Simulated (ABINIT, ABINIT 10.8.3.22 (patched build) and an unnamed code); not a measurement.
## Do two plane-wave codes agree on AlN (F-43m)?

Wanted: a cross-check of GW on AlN (F-43m) between programs and kinds of potentials.

Method: PBE and many-body steps on it, plane waves, in ABINIT 10.8.3.22 (patched build) and the unnamed code.

## Step 1: The starting structure

The structure is cubic, space group F-43m (No. 216). The conventional cell has a = 4.368 Å, b = 4.368 Å, c = 4.368 Å, α = 90.00°, β = 90.00°, γ = 90.00°. Nearest to Al lie 4 N at 1.89 Å. Nearest to N lie 4 Al at 1.89 Å. Farther neighbours and most contacts between anions are not listed.

The cell and positions are those that the Materials Project relaxed with its own functionals (PBE, PBE+U or r2SCAN), kept fixed. This is not the form that AlN usually takes at ambient conditions.

## Step 2: Empty states on the mesh, 6×6×6 mesh, 72 bands

This step: ABINIT 10.8.3.22 (patched build); DFT, PBE, plane waves, norm-conserving pseudopotentials.

The sums over transitions need many empty states on a uniform mesh; this step solves for them.

Contents of run.abi:

```
acell 3*1.0 Angstrom
rprim 
  -0.000000000000 2.183993559600 2.183993559600
  2.183993559600 -0.000000000000 2.183993559600
  2.183993559600 2.183993559600 -0.000000000000
ntypat 2
znucl 13 7
natom 2
typat 1 2
xred 
  0.000000000000 0.000000000000 0.000000000000
  0.750000000000 0.750000000000 0.750000000000
pp_dirpath "pseudos"
pseudos "Al.upf, N.upf"
ecut 36
ngkpt 6 6 6
nshiftk 1
shiftk 0 0 0
kptopt 1
chksymbreak 0
iscf -2
irdden 1
istwfk *1
nband 72
nbdbuf 6
tolwfr 1e-09
nstep 60
prtvol 0
indata_prefix "in"
outdata_prefix "out"
tmpdata_prefix "tmp"
```

Run with:

```console
$ abinit run.abi > log
```

Numbers of over 12 decimals in the logs are rounded to 6 here.

Log:

```text
.Version 10.8.3.22 of ABINIT. v10.8.2 released Aug 2026.

 Symmetries : space group F-4 3 m (#216); Bravais cF (face-center cubic)
[... echo of the input left out ...]
== DATASET  1 ==================================================================
-   mpi_nproc: 1, omp_nthreads: -1 (-1 if OMP is not activated)

--- !DatasetInfo
iteration_state: {dtset: 1, }
dimensions: {natom: 2, nkpt: 16, mband: 72, nsppol: 1, nspinor: 1, nspden: 1, mpw: 1464, }
cutoff_energies: {ecut:  36.0, pawecutdg:  -1.0, }
[...]
3.32521    3.32521    4.00716    4.00716    4.00716    4.01306    4.14161    4.14161
   4.40198    4.40198    4.40198    4.50451    4.67969    4.68073    4.69915    4.69915
 prteigrs : prtvol=0 or 1, do not print more k-points.

== END DATASET(S) ==============================================================
================================================================================

 -outvars: echo values of variables after computation  --------
            nband          72
             nkpt          16
          spgroup         216
 [... the other variables as echoed above ...]

 Calculation completed.
```

The job ended after 30 s (1 MPI rank of Arm Neoverse V1, shared host; peak memory 0.08 GiB).

This step gave:

| Item | Value |
| --- | --- |
| gap | 3.325 eV |
| k of the valence top | 0, 0, 0 |
| k of the conduction bottom | 0.5, 0.5, 0 |
| least direct gap | 4.192 eV |
| k points computed | 16 |
| lowest point of the top converged band, above the valence top | 106.1802 eV |

On this mesh the gap is 3.325 eV.

The density comes from a self-consistent run that is not shown.

## Step 3: Screening, 6×6×6 mesh, 29 bands, screening to 141.5 eV

The RPA dielectric matrix is built and inverted for each q.

This step: RPA screening on PBE, plane waves, norm-conserving pseudopotentials.

run.abi: that of step 2 with these lines changed.

```diff
@@ -20,10 +20,11 @@
 chksymbreak 0
-iscf -2
-irdden 1
 istwfk *1
-nband 72
-nbdbuf 6
-tolwfr 1e-09
-nstep 60
-prtvol 0
+occopt 1
+irdwfk 1
+optdriver 3
+nband 29
+ecuteps 5.2
+inclvkb 2
+awtr 1
+symchi 1
 indata_prefix "in"
```

Run with:

```console
$ abinit run.abi > log
```

Log:

```text
.Version 10.8.3.22 of ABINIT. v10.8.2 released Aug 2026.

 Symmetries : space group F-4 3 m (#216); Bravais cF (face-center cubic)
[... echo of the input left out ...]
== DATASET  1 ==================================================================
-   mpi_nproc: 1, omp_nthreads: -1 (-1 if OMP is not activated)

--- !DatasetInfo
iteration_state: {dtset: 1, }
dimensions: {natom: 2, nkpt: 16, mband: 29, nsppol: 1, nspinor: 1, nspden: 1, mpw: 1464, }
cutoff_energies: {ecut:  36.0, pawecutdg:  -1.0, }
electrons: {nelect:   8.00000000E+00, charge:   0.00000000E+00, occopt:   1.00000000E+00, tsmear:   1.00000000E-02, }

 SCREENING: Calculation of the susceptibility and dielectric matrices

 Based on a program developped by R.W. Godby, V. Olevano, G. Onida, and L. Reining.
 Incorporated in ABINIT by V. Olevano, G.-M. Rignanese, and M. Torrent.
.Using double precision arithmetic ; gwpc =  8

[... cell and pseudopotentials left out ...]
--------------------------------------------------------------------------------

 ==== K-mesh for the wavefunctions ====
 Number of points in the irreducible wedge :    16
[... list of points left out ...]
 Together with 24 symmetry operations and time-reversal symmetry
 yields   216 points in the full Brillouin Zone.

 ==== Q-mesh for the screening function ====
 Number of points in the irreducible wedge :    16
[... list of points left out ...]
 Together with 24 symmetry operations and time-reversal symmetry
 yields   216 points in the full Brillouin Zone.

 setmesh: FFT mesh size selected  =    24x   24x   24
          total number of points  =        13824

 vcoul_init : cutoff-mode = AUXILIARY_FUNCTION
 q-points for optical limit:   1
     1)      0.000010    0.000020    0.000030

- screening: taking advantage of time-reversal symmetry
- Maximum band index for partially occupied states nbvw = 4
- Remaining bands to be divided among processors   nbcw = 25
- Number of bands treated by each node ~25

 Number of electrons calculated from density =    8.0000; Expected =    8.0000
 average of density, n =  0.056900
 r_s =    1.6129
 omega_plasma =   23.0097 [eV]

 calculating chi0 at frequencies [eV] :
  1    0.000000E+00    0.000000E+00
  2    0.000000E+00    2.300966E+01

--------------------------------------------------------------------------------
  q-point number  1        q = ( 0.000000, 0.000000, 0.000000) [r.l.u.]
--------------------------------------------------------------------------------
[... chi0 elements left out ...]
 For q-point:  0.000010 0.000020 0.000030
  dielectric constant =   4.3687
  dielectric constant without local fields =   4.7931

  Average fulfillment of the sum rule on Im[epsilon] for q-point    1 :     55.30  [%]
[... wings left out ...]
  q-point number  2        q = ( 0.166667, 0.000000, 0.000000) [r.l.u.]
--------------------------------------------------------------------------------
[... chi0 elements left out ...]
  Average fulfillment of the sum rule on Im[epsilon] for q-point    2 :     82.16  [%]

 [... 14 further q-points ...]
```

It took 25 s on 1 MPI rank; peak memory 0.17 GiB.

Numbers from this step:

```yaml
eps_infinity_with_local_fields_on_this_mesh_along_the_program_s_q_direction: 4.369
the_same_without_local_fields: 4.793
plasma_frequency: 23.01 eV
plane_waves_in_the_screening_matrix: 65
```

Local fields lower ε∞ by 9 %.

## Step 4: ABINIT, norm-conserving, Godby-Needs plasmon pole

The self-energy is evaluated for the states that the input lists, and the levels follow from it, in one-shot runs by the linearised quasiparticle equation.

This step: G0W0 on PBE, plane waves, norm-conserving pseudopotentials.

run.abi: that of step 3 with these lines changed.

```diff
@@ -23,8 +23,17 @@
 irdwfk 1
-optdriver 3
+optdriver 4
 nband 29
+gwcalctyp 0
+ecutsigx 36
+symsigma 1
+nkptgw 2
+kptgw 
+  0.0000000000 0.0000000000 0.0000000000
+  0.5000000000 0.5000000000 0.0000000000
+bdgw 
+  2 8
+  3 6
 ecuteps 5.2
-inclvkb 2
-awtr 1
-symchi 1
+irdscr 1
+ppmodel 1
 indata_prefix "in"
```

Run with:

```console
$ abinit run.abi > log
```

Log:

```text
.Version 10.8.3.22 of ABINIT. v10.8.2 released Aug 2026.

 Symmetries : space group F-4 3 m (#216); Bravais cF (face-center cubic)
[... echo of the input left out ...]
== DATASET  1 ==================================================================
-   mpi_nproc: 1, omp_nthreads: -1 (-1 if OMP is not activated)

--- !DatasetInfo
iteration_state: {dtset: 1, }
dimensions: {natom: 2, nkpt: 16, mband: 29, nsppol: 1, nspinor: 1, nspden: 1, mpw: 1464, }
cutoff_energies: {ecut:  36.0, pawecutdg:  -1.0, }
electrons: {nelect:   8.00000000E+00, charge:   0.00000000E+00, occopt:   1.00000000E+00, tsmear:   1.00000000E-02, }

 SIGMA: Calculation of the GW corrections

 Based on a program developped by R.W. Godby, V. Olevano, G. Onida, and L. Reining.
 Incorporated in ABINIT by V. Olevano, G.-M. Rignanese, and M. Torrent.
.Using double precision arithmetic ; gwpc =  8

[... cell and pseudopotentials left out ...]
--------------------------------------------------------------------------------

 ==== K-mesh for the wavefunctions ====
 Number of points in the irreducible wedge :    16
[... list of points left out ...]
 Together with 24 symmetry operations and time-reversal symmetry
 yields   216 points in the full Brillouin Zone.

 ==== Q-mesh for screening function ====
 Number of points in the irreducible wedge :    16
[... list of points left out ...]
 Together with 24 symmetry operations and time-reversal symmetry
 yields   216 points in the full Brillouin Zone.

 vcoul_init : cutoff-mode = AUXILIARY_FUNCTION
 q-points for optical limit:   1
     1)      0.000010    0.000020    0.000030
 setmesh: FFT mesh size selected  =    32x   32x   32
          total number of points  =        32768

 Number of electrons calculated from density =    8.0000; Expected =    8.0000
 average of density, n =  0.056900
 r_s =    1.6129
 omega_plasma =   23.0097 [eV]

 === KS Band Gaps ===
  >>>> For spin  1
   Minimum direct gap =   4.1921 [eV], located at k-point      :   0.0000  0.0000  0.0000
   Fundamental gap    =   3.3248 [eV], Top of valence bands at :   0.0000  0.0000  0.0000
                                       Bottom of conduction at :   0.5000  0.5000  0.0000
 SIGMA fundamental parameters:
 PLASMON POLE MODEL  1
 number of plane-waves for SigmaX                 1459
 number of plane-waves for SigmaC and W             65
 number of plane-waves for wavefunctions          1459
 number of bands                                    29
 number of independent spin polarizations            1
 number of spinorial components                      1
 number of k-points in IBZ                          16
 number of q-points in IBZ                          16
 number of symmetry operations                      24
 number of k-points in BZ                          216
 number of q-points in BZ                          216
 number of frequencies for dSigma/dE                 9
 frequency step for dSigma/dE [eV]                0.25
 number of omega for Sigma on real axis              0
 max omega for Sigma on real axis  [eV]           0.00
 zcut for avoiding poles [eV]                     0.10

 EPSILON^-1 parameters (SCR file):
 dimension of the eps^-1 matrix on file             65
 dimension of the eps^-1 matrix used                65
 number of plane-waves for wavefunctions          1459
 number of bands                                    29
 number of q-points in IBZ                          16
 number of frequencies                               2
 number of real frequencies                          1
 number of imag frequencies                          1

 matrix elements of self-energy operator (all in [eV])

 Perturbative Calculation

--- !SelfEnergy_ee
iteration_state: {dtset: 1, }
kpoint     : [   0.000,    0.000,    0.000, ]
spin       : 1
KS_gap     :    4.192
QP_gap     :    5.440
Delta_QP_KS:    1.248
data: !SigmaeeData |
     Band     E0 <VxcDFT>   SigX SigC(E0)      Z dSigC/dE  Sig(E)    E-E0       E
        2   5.159 -16.959 -20.996   3.530   0.791  -0.264 -17.360  -0.400   4.758
        3   5.159 -16.959 -20.996   3.530   0.791  -0.264 -17.360  -0.400   4.758
        4   5.159 -16.959 -20.996   3.530   0.791  -0.264 -17.360  -0.400   4.758
        5   9.351 -12.531  -8.056  -3.441   0.820  -0.220 -11.683   0.848  10.199
        6  17.748  -9.892  -4.092  -4.673   0.816  -0.226  -8.972   0.920  18.668
        7  17.748  -9.892  -4.092  -4.673   0.816  -0.226  -8.972   0.920  18.668
        8  17.748  -9.892  -4.092  -4.673   0.816  -0.226  -8.972   0.920  18.668

--- !SelfEnergy_ee
iteration_state: {dtset: 1, }
kpoint     : [   0.500,    0.500,    0.000, ]
spin       : 1
KS_gap     :    5.100
QP_gap     :    6.411
Delta_QP_KS:    1.311
data: !SigmaeeData |
     Band     E0 <VxcDFT>   SigX SigC(E0)      Z dSigC/dE  Sig(E)    E-E0       E
        3   3.383 -15.432 -20.146   3.746   0.786  -0.271 -16.193  -0.761   2.622
        4   3.383 -15.432 -20.146   3.746   0.786  -0.271 -16.193  -0.761   2.622
        5   8.483  -9.206  -5.016  -3.532   0.837  -0.195  -8.656   0.550   9.033
        6  13.810  -9.461  -4.383  -4.062   0.839  -0.192  -8.608   0.852  14.663

== END DATASET(S) ==============================================================
================================================================================

 -outvars: echo values of variables after computation  --------
           etotal      0.0000000000E+00
            nband          29
             nkpt          16
          spgroup         216
 [... the other variables as echoed above ...]

 Calculation completed.
```

Elapsed: 4.5 s, on 1 MPI rank; peak memory 0.18 GiB.

This step gave:

| Item | Value |
| --- | --- |
| G0W0 gap on the points computed | 4.275 eV |
| starting gap on the mesh | 3.325 eV |
| k of the valence top | 0, 0, 0 |
| k of the conduction bottom | 0.5, 0.5, 0 |
| Z at the valence top | 0.791 |
| Z at the conduction bottom | 0.837 |
| least direct G0W0 gap on the computed points | 5.441 eV |

The gap on the mesh goes from 3.32 eV to 4.27 eV, a correction of +0.95 eV.

## Step 5: Screening, 6×6×6 mesh, 29 bands, screening to 141.5 eV

This step: RPA screening on PBE, plane waves, norm-conserving pseudopotentials.

run.abi: that of step 4 with these lines changed.

```diff
@@ -23,17 +23,14 @@
 irdwfk 1
-optdriver 4
+optdriver 3
 nband 29
-gwcalctyp 0
-ecutsigx 36
-symsigma 1
-nkptgw 2
-kptgw 
-  0.0000000000 0.0000000000 0.0000000000
-  0.5000000000 0.5000000000 0.0000000000
-bdgw 
-  2 8
-  3 6
 ecuteps 5.2
-irdscr 1
-ppmodel 1
+inclvkb 2
+awtr 1
+symchi 1
+gwcalctyp 2
+nfreqre 16
+freqremax 40 eV
+nfreqim 8
+spmeth 1
+nomegasf 120
 indata_prefix "in"
```

Run with:

```console
$ abinit run.abi > log
```

Log:

```text
.Version 10.8.3.22 of ABINIT. v10.8.2 released Aug 2026.

 Symmetries : space group F-4 3 m (#216); Bravais cF (face-center cubic)
[... echo of the input left out ...]
== DATASET  1 ==================================================================
-   mpi_nproc: 1, omp_nthreads: -1 (-1 if OMP is not activated)

--- !DatasetInfo
iteration_state: {dtset: 1, }
dimensions: {natom: 2, nkpt: 16, mband: 29, nsppol: 1, nspinor: 1, nspden: 1, mpw: 1464, }
cutoff_energies: {ecut:  36.0, pawecutdg:  -1.0, }
electrons: {nelect:   8.00000000E+00, charge:   0.00000000E+00, occopt:   1.00000000E+00, tsmear:   1.00000000E-02, }

 SCREENING: Calculation of the susceptibility and dielectric matrices

 Based on a program developped by R.W. Godby, V. Olevano, G. Onida, and L. Reining.
 Incorporated in ABINIT by V. Olevano, G.-M. Rignanese, and M. Torrent.
.Using double precision arithmetic ; gwpc =  8

[... cell and pseudopotentials left out ...]
--------------------------------------------------------------------------------

 ==== K-mesh for the wavefunctions ====
 Number of points in the irreducible wedge :    16
[... list of points left out ...]
 Together with 24 symmetry operations and time-reversal symmetry
 yields   216 points in the full Brillouin Zone.

 ==== Q-mesh for the screening function ====
 Number of points in the irreducible wedge :    16
[... list of points left out ...]
 Together with 24 symmetry operations and time-reversal symmetry
 yields   216 points in the full Brillouin Zone.

 setmesh: FFT mesh size selected  =    24x   24x   24
          total number of points  =        13824

 vcoul_init : cutoff-mode = AUXILIARY_FUNCTION
 q-points for optical limit:   1
     1)      0.000010    0.000020    0.000030

- screening: taking advantage of time-reversal symmetry
- Maximum band index for partially occupied states nbvw = 4
- Remaining bands to be divided among processors   nbcw = 25
- Number of bands treated by each node ~25

 Number of electrons calculated from density =    8.0000; Expected =    8.0000
 average of density, n =  0.056900
 r_s =    1.6129
 omega_plasma =   23.0097 [eV]

 calculating chi0 at frequencies [eV] :
  1    0.000000E+00    0.000000E+00
  2    2.666667E+00    0.000000E+00
  3    5.333333E+00    0.000000E+00
[...]
23    0.000000E+00    5.860161E+01
 24    0.000000E+00    8.251170E+01

--------------------------------------------------------------------------------
  q-point number  1        q = ( 0.000000, 0.000000, 0.000000) [r.l.u.]
--------------------------------------------------------------------------------
[... chi0 elements left out ...]
  [... further frequencies ...]

 No. of calculated frequencies >  15, stop printing
 For q-point:  0.000010 0.000020 0.000030
  dielectric constant =   4.3753
  dielectric constant without local fields =   4.8009

  Average fulfillment of the sum rule on Im[epsilon] for q-point    1 :     55.30  [%]
[... wings left out ...]
  q-point number  2        q = ( 0.166667, 0.000000, 0.000000) [r.l.u.]
--------------------------------------------------------------------------------
[... chi0 elements left out ...]
  [... further frequencies ...]

 No. of calculated frequencies >  15, stop printing
  Average fulfillment of the sum rule on Im[epsilon] for q-point    2 :     82.16  [%]

 [... 14 further q-points ...]
```

Elapsed: 29 s, on 1 MPI rank; peak memory 0.18 GiB.

Numbers from this step:

| Property | Result |
| --- | --- |
| ε∞ with local fields, on this mesh, along the program's q direction | 4.375 |
| the same without local fields | 4.801 |
| plasma frequency | 23.01 eV |
| plane waves in the screening matrix | 65 |

[end of part 1 of 2]

[Paths, hosts, dates, memory and timing lines, banners, echoed tables and standing remarks are left out of the program output.]

[Logs are printed without paths, hosts, clocks, repeated set-up lines and the standing remarks that a program may print on its own settings, such as how far it seeks lower states.]

[Runs of the session that timed out or met a known fault of the program may be left out.]

[Hosts, paths, dates, database ids (printed as entryN), source tags and the programs' standing remarks are cut or masked in the printed files.]

[G0W0 gaps are taken among the corrected bands and points alone; a level outside them can change the order at an edge.]

[Where the unnamed code stands beside ABINIT at settings called matched, ABINIT's density can come from a denser mesh and the files from another edition; pairs whose starting gaps differed by over 0.03 eV were left out, so agreement reads better than it is.]
